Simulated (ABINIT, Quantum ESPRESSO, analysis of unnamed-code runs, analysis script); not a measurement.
# AlH3 (R-3c):H_i, transition levels from a 64-atom cell (Quantum ESPRESSO)

At which Fermi levels does H_i in AlH3 (R-3c) change its charge? Model: a cell of 64 host atoms with 1 H put in.

Calculated with Quantum ESPRESSO 7.5; Quantum ESPRESSO plane-wave DFT, PBEsol, GBRV 1.5 PBEsol potentials.

## (1) The structure

The cell holds 65 atoms: 16 Al and 49 H. Cell: a = 9.315 Å, b = 9.315 Å, c = 9.315 Å, α = 55.6°, β = 55.6°, γ = 55.6°. It derives from AlH3 (space group R-3c). Nearest the centre at fractional (0.460, 0.107, 0.255): H65 at 0.00 Å, H5 at 1.47 Å, H54 at 1.47 Å, H4 at 1.55 Å, H7 at 1.61 Å, Al1 at 1.64 Å, Al42 at 2.08 Å, H40 at 2.39 Å.

Coordinates:

```xyz
65
Lattice="4.3441 2.5081 7.8486 -4.3441 2.5081 7.8486 0.0000 -5.0161 7.8486" Properties=species:S:1:pos:R:3 pbc="T T T"
Al    0.0000    0.0000    5.8865
Al    0.0000    0.0000    0.0000
H    -0.7544    1.2013    4.9054
H     1.4176    0.0527    4.9054
H     0.6631    1.2540    6.8675
H    -1.4176   -0.0527    6.8675
H     0.7544   -1.2013    6.8675
H    -0.6631   -1.2540    4.9054
Al    0.0000   -2.5081    9.8108
Al    0.0000   -2.5081    3.9243
H    -0.7544   -1.3067    8.8297
H     1.4176   -2.4553    8.8297
H     0.6631   -1.2540   10.7918
H    -1.4176   -2.5608   10.7918
H     0.7544   -3.7094   10.7918
H    -0.6631   -3.7621    8.8297
Al   -2.1720    1.2540    9.8108
Al   -2.1720    1.2540    3.9243
H    -2.9265    2.4553    8.8297
H    -0.7544    1.3067    8.8297
H    -1.5089    2.5081   10.7918
H    -3.5896    1.2013   10.7918
H    -1.4176    0.0527   10.7918
H    -2.8352    0.0000    8.8297
Al   -2.1720   -1.2540   13.7351
Al   -2.1720   -1.2540    7.8486
H    -2.9265   -0.0527   12.7540
H    -0.7544   -1.2013   12.7540
H    -1.5089    0.0000   14.7161
H    -3.5896   -1.3067   14.7161
H    -1.4176   -2.4553   14.7161
H    -2.8352   -2.5081   12.7540
Al    2.1720    1.2540    9.8108
Al    2.1720    1.2540    3.9243
H     1.4176    2.4553    8.8297
H     3.5896    1.3067    8.8297
H     2.8352    2.5081   10.7918
H     0.7544    1.2013   10.7918
H     2.9265    0.0527   10.7918
H     1.5089    0.0000    8.8297
Al    2.1720   -1.2540   13.7351
Al    2.1720   -1.2540    7.8486
H     1.4176   -0.0527   12.7540
H     3.5896   -1.2013   12.7540
H     2.8352    0.0000   14.7161
H     0.7544   -1.3067   14.7161
H     2.9265   -2.4553   14.7161
H     1.5089   -2.5081   12.7540
Al    0.0000    2.5081   13.7351
Al    0.0000    2.5081    7.8486
H    -0.7544    3.7094   12.7540
H     1.4176    2.5608   12.7540
H     0.6631    3.7621   14.7161
H    -1.4176    2.4553   14.7161
H     0.7544    1.3067   14.7161
H    -0.6631    1.2540   12.7540
Al    0.0000    0.0000   17.6594
Al    0.0000    0.0000   11.7729
H    -0.7544    1.2013   16.6783
H     1.4176    0.0527   16.6783
H     0.6631    1.2540   18.6404
H    -1.4176   -0.0527   18.6404
H     0.7544   -1.2013   18.6404
H    -0.6631   -1.2540   16.6783
H     1.5304    0.1427    6.4488
```

Known beforehand: the electronic dielectric constant, (5.00, 5.00, 5.21) along x, y and z, and the static one, (11.75, 11.75, 14.61) along x, y and z, from a response run on this crystal (DFPT, PBEsol, ph.x of Quantum ESPRESSO) at that run's own cell.

The cell's shortest repeat is 8.7 Å.

## (2) Quantum ESPRESSO: the charge states

Each charge needs its own total energy at its own relaxed structure. The atoms start from small random displacements, which break the symmetry of the ideal sites. A uniform background keeps charged cells neutral.

Method: Quantum ESPRESSO plane-wave DFT, PBEsol, GBRV 1.5 PBEsol potentials. One state in full; the table below says how the others differ.

The input, pw.in:

```
&CONTROL
  calculation = 'relax'
  prefix = 'pwscf'
  outdir = './tmp'
  pseudo_dir = './pseudo'
  tprnfor = .true.
  disk_io = 'low'
  nstep = 70
  forc_conv_thr = 0.00078
  etot_conv_thr = 0.0001
/
&SYSTEM
  ibrav = 0
  nat = 65
  ntyp = 2
  ecutwfc = 40
  ecutrho = 324
  nbnd = 52
  occupations = 'fixed'
  tot_charge = 1
  nosym = .true.
/
&ELECTRONS
  conv_thr = 6d-08
  electron_maxstep = 100
  mixing_beta = 0.5
/
&IONS
  ion_dynamics = 'bfgs'
/
ATOMIC_SPECIES
Al    26.9815 al_pbesol_v1.uspp.F.UPF
H      1.0080 h_pbesol_v1.4.uspp.F.UPF
CELL_PARAMETERS angstrom
   4.3440843242    2.5080583060    7.8486105122
  -4.3440843242    2.5080583060    7.8486105122
   0.0000000000   -5.0161164122    7.8486105112
ATOMIC_POSITIONS crystal
Al     0.2532149805    0.2442014247    0.2486222583
Al     0.0017270726    0.0045076315   -0.0065432265
[... 1 atom line left out ...]
H      0.3743862712    0.0438394688    0.2010583273
H      0.4528347004    0.3023127520    0.1181485028
[... 1 atom line left out ...]
H      0.3047057996    0.1249847669    0.4499463265
[... 32 atom lines left out ...]
H      0.5555025060    0.1998871063    0.3712638218
[... 1 atom line left out ...]
Al     0.5012732810   -0.0032095344    0.4963288168
[... 4 atom lines left out ...]
H      0.7966522438    0.1210146865    0.9580773919
H      0.5462109123    0.1976659113    0.8817958661
Al     0.7461767058    0.7534879934    0.2543289714
[... 1 atom line left out ...]
H      0.6954981856    0.8746093724    0.0542972472
[... 2 atom lines left out ...]
H      0.6237673124    0.9493518904    0.3053763062
[... 10 atom lines left out ...]
H      0.4659521069    0.1034045728    0.2517815844
K_POINTS crystal
1
0.25 0.25 0.25 1.0
```

The input, pp_potential.in:

```
&INPUTPP
  prefix = 'pwscf'
  outdir = './tmp'
  filplot = 'potential.dat'
  plot_num = 11
/
&PLOT
  nfile = 1
  filepp(1) = 'potential.dat'
  iflag = 3
  output_format = 6
  fileout = 'potential.cube'
/
```

The run is started by

```sh
$ OMP_NUM_THREADS=1 mpirun -n 2 pw.x -in pw.in > pw.out
$ OMP_NUM_THREADS=1 mpirun -n 2 pp.x -in pp_potential.in > pp_potential.out
```

The program printed:

```text
[shortened: banners, details of potentials and solvers, and blank lines are left out]
     bravais-lattice index     =            0
     lattice parameter (alat)  =      17.6021  a.u.
     unit-cell volume          =    3462.3941 (a.u.)^3
     number of atoms/cell      =           65
     number of atomic types    =            2
     number of electrons       =        96.00
     number of Kohn-Sham states=           52
     kinetic-energy cutoff     =      40.0000  Ry
     charge density cutoff     =     324.0000  Ry
     scf convergence threshold =      6.0E-08
     mixing beta               =       0.5000
     number of iterations used =            8  plain     mixing
     energy convergence thresh.=      1.0E-04
     force convergence thresh. =      7.8E-04
     Exchange-correlation= SLA  PW   PSX  PSC
                           (   1   4  10   8   0   0   0)
     nstep                     =           70
     crystal axes: (cart. coord. in units of alat)
               a(1) = (   0.466373   0.269260   0.842612 )
               a(2) = (  -0.466373   0.269260   0.842612 )
               a(3) = (   0.000000  -0.538521   0.842612 )
     PseudoPot. # 1 for Al read from file:
     al_pbesol_v1.uspp.F.UPF
     Pseudo is Ultrasoft + core correction, Zval =  3.0
[...]
PseudoPot. # 2 for H  read from file:
     h_pbesol_v1.4.uspp.F.UPF
     Pseudo is Ultrasoft, Zval =  1.0
     atomic species   valence    mass     pseudopotential
     Al                3.00    26.98150     Al( 1.00)
     H                 1.00     1.00800     H ( 1.00)
     No symmetry found
     site n.     atom                  positions (alat units)
[...]
k = 0.0000-0.0000 0.2967 ( 14823 PWs)   bands (ev):
    -7.9486  -6.7242  -5.9166  -5.4063  -5.1993  -5.0470  -5.0184  -4.9775
[...]
highest occupied, lowest unoccupied level (ev):     1.4430    3.1751
!    total energy              =    -162.88649340 Ry
     estimated scf accuracy    <       0.00000004 Ry
[...]
convergence has been achieved in   9 iterations
     Forces acting on atoms (cartesian axes, Ry/au):
     atom    1 type  1   force =    -0.12308845   -0.02711296   -0.02802660
[...]
Total force =     0.262811     Total SCF correction =     0.000206
[...]
number of scf cycles    =   1
     number of bfgs steps    =   0
     energy             new  =    -162.8864934015 Ry
     new trust radius        =       0.1291176572 bohr
[...]
ATOMIC_POSITIONS (crystal)
Al               0.2441346238        0.2501151605        0.2498992406
[...]
Self-consistent Calculation
[...]
k = 0.0000-0.0000 0.2967 ( 14823 PWs)   bands (ev):
    -7.5232  -6.4980  -5.7689  -5.2300  -5.1339  -5.0582  -4.9868  -4.9403
[...]
highest occupied, lowest unoccupied level (ev):     1.4373    4.5429
!    total energy              =    -163.08839363 Ry
[...]
convergence has been achieved in   5 iterations
     Forces acting on atoms (cartesian axes, Ry/au):
     atom    1 type  1   force =    -0.00030451   -0.00008069   -0.00003083
[...]
Total force =     0.002854     Total SCF correction =     0.000009
[...]
bfgs converged in  42 scf cycles and  41 bfgs steps
[...]
End of BFGS Geometry Optimization
     Final energy             =    -163.0883936296 Ry
[...]
ATOMIC_POSITIONS (crystal)
Al               0.2464692060        0.2542469675        0.2477976973
[...]
JOB DONE.
```

Elapsed: 9.9 min, on 2 MPI ranks of Arm Neoverse V2, shared host; peak memory 1.1 GiB.

The runs, on 2 MPI ranks of Arm Neoverse V2, shared host:

```csv
charge,moment held (μB),k-points,occupations,outcome,force calls,largest force component (eV/Å),time
−1,no spin,"one point at (¼, ¼, ¼)",fixed,not converged,70,-,17 min
0,1,"one point at (¼, ¼, ¼)",fixed,converged,41,0.019,21 min
0,1,2×2×2 shifted by half a step,fixed,converged,1,0.17,2 min
+1,no spin,"one point at (¼, ¼, ¼)",fixed,converged,42,0.018,9.9 min
+1,no spin,2×2×2 shifted by half a step,fixed,converged,1,0.049,46 s
−1,no spin,"one point at (¼, ¼, ¼)",0.01 eV wide,not converged,70,-,17 min
```

## (3) Corrections and levels

A charged cell interacts with its periodic copies and the background. The energy of a point charge, screened by the host's static dielectric constant, removes the leading part. The potential at far atoms (Gaussian weight of 0.7 Å), less the host's and less the model's, gives a shift, which enters times the charge.

The host is the defect-free supercell at the same k-points; band edges come from the unit cell, dense mesh. Chemical potentials: Al (fcc) and H (H2 molecule), in the same program.

Quantum ESPRESSO, by state, in eV:

```csv
charge,moment (μB),"energy over the host, electrons at the valence top",point-charge term,shift at far sites,its spread,correction
0,1,-13.477,0.000,0.065,0.066,0.000
+1,0,-16.853,0.206,-0.003,0.165,0.203
```

Potentials at atomic sites for charge +1, some of the atoms:

```csv
atom,"distance from the model charge, at the starting site (Å)",potential less the host's (eV),point-charge model (eV)
H5,1.469,0.089,-0.354
Al1,1.671,0.073,-0.268
H47,2.807,0.097,-0.021
H56,2.960,0.130,-0.012
H27,3.118,0.179,0.006
H35,3.311,0.178,0.015
Al33,3.595,0.096,0.021
H15,3.737,0.110,0.030
H31,3.855,0.180,0.050
Al25,4.003,0.099,0.057
H62,4.423,0.104,0.060
H52,4.583,-0.554,0.064
Al9,4.624,-0.051,0.066
Al17,4.747,0.158,0.061
H43,5.087,0.148,0.071
H14,5.226,-0.296,0.088
```

Levels between the charges obtained, the lowest state of each, in eV from the valence top:

```csv
level,corrected,uncorrected
(+1/0),3.173,3.376
```

Limit set by the element alone; other compounds of these elements are not counted. Chemical potentials from the elements' reference states: Al 0.00 eV, H -0.05 eV. Formation energies (Al-rich), with the Fermi level at the valence top and at the conduction bottom (gap 2.31 eV):

```csv
charge,at valence top (eV),at conduction bottom (eV),correction included (eV)
+1,-1.01,1.30,0.20
0,2.17,2.17,0.00
```

Fermi level (eV), lowest formation energy (eV) and a bar from the least value:
```
     0.00      -1.01 
     0.21      -0.80 ###
     0.42      -0.59 #####
     0.63      -0.38 ########
     0.84      -0.17 ###########
     1.05       0.04 ##############
     1.26       0.25 ################
     1.47       0.46 ###################
     1.68       0.67 ######################
     1.89       0.88 #########################
     2.10       1.09 ###########################
     2.31       1.30 ##############################
```

Limit set by the element alone; other compounds of these elements are not counted. Chemical potentials from the elements' reference states: H 0.00 eV, Al -0.16 eV. Formation energy by charge state (H-rich; gap 2.31 eV):

```csv
charge,at valence top (eV),at conduction bottom (eV),correction included (eV)
+1,-1.06,1.25,0.20
0,2.11,2.11,0.00
```

Fermi level (eV), lowest formation energy (eV) and a bar from the least value:
```
     0.00      -1.06 
     0.21      -0.85 ###
     0.42      -0.64 #####
     0.63      -0.43 ########
     0.84      -0.22 ###########
     1.05      -0.01 ##############
     1.26       0.20 ################
     1.47       0.41 ###################
     1.68       0.62 ######################
     1.89       0.83 #########################
     2.10       1.04 ###########################
     2.31       1.25 ##############################
```

## (4) What came out

```
gap of the host                                                                                            : 2.31 eV
formation energy at charge plus 1, Fermi level at the valence top, the exchanged atoms from their elements : -1.06 eV
```

What this shows: With Quantum ESPRESSO, H_i has no stable level inside the gap between charges 0 and +1 (the lowest state changes at (+1/0) 3.17 eV), in a gap of 2.31 eV. The largest correction, 0.203 eV at charge +1, is 0.206 eV from the point charge and -0.003 eV from the shift. Of the steps between neighbouring charges, (+1/0) (3.17 eV) lies outside the gap. Where such a step puts a carrier into a host band, it costs more at these k-points than at the band edge (no band-filling term is applied), and its value means little; where the carrier stays bound, the too small gap or a large relaxation puts the step outside. At charge 0 the highest filled level, taken at these k-points, reaches the height of the host's conduction bottom or passes it, so a bound state there is at best a resonance with the band. Runs at charge −1 gave no result, so steps to that charge are missing. The largest move off an ideal site is 1.1 Å at charge +1 and 1.2 Å at 0; each charge was relaxed from one start, so a lower structure may have been missed. The added atom ends up to 1.1 Å from its starting site, where the model charge stands; other sites weren't tried, so a charge may sit in a place that isn't its lowest. The potential shift scatters over the far sites; times the charge that is up to 0.16 eV, a measure of how far the corrections hold. At the relaxations' single k-point the defect-free supercell missed the unit cell's energy by 0.02 eV an atom, so the energies were taken again on a 2×2×2 mesh, where forces reach 0.17 eV/Å: the structures are not quite minima there. Under Al-rich conditions the lowest formation energy of the charges run is negative for Fermi levels from 0.00 to 1.00 eV. Under H-rich conditions the lowest formation energy of the charges run is negative for Fermi levels from 0.00 to 1.06 eV. The elemental reference is the H2 molecule, taken at 0 K, with no correction of the binding and no zero-point energy. Keep in mind: periodic copies of the defect are only 8.7 Å apart; PBEsol makes the gap too small and tends to spread out bound carriers; force components of up to 0.17 eV/Å remain in a run at the final settings.

[Logs are printed without paths, hosts, clocks, repeated set-up lines and the standing remarks that a program may print on its own settings, such as how far it seeks lower states.]

[Hosts, paths, dates, database ids (printed as entryN), source tags and the programs' standing remarks are cut or masked in the printed files.]

[Where a table of states has a column of steps, it counts the stored structures, which are thinned; the runs took as many ionic steps or more.]

[For some hosts the program warned that the k-mesh of the response run may be too coarse for force constants and the static dielectric constant; such warnings are not shown here.]
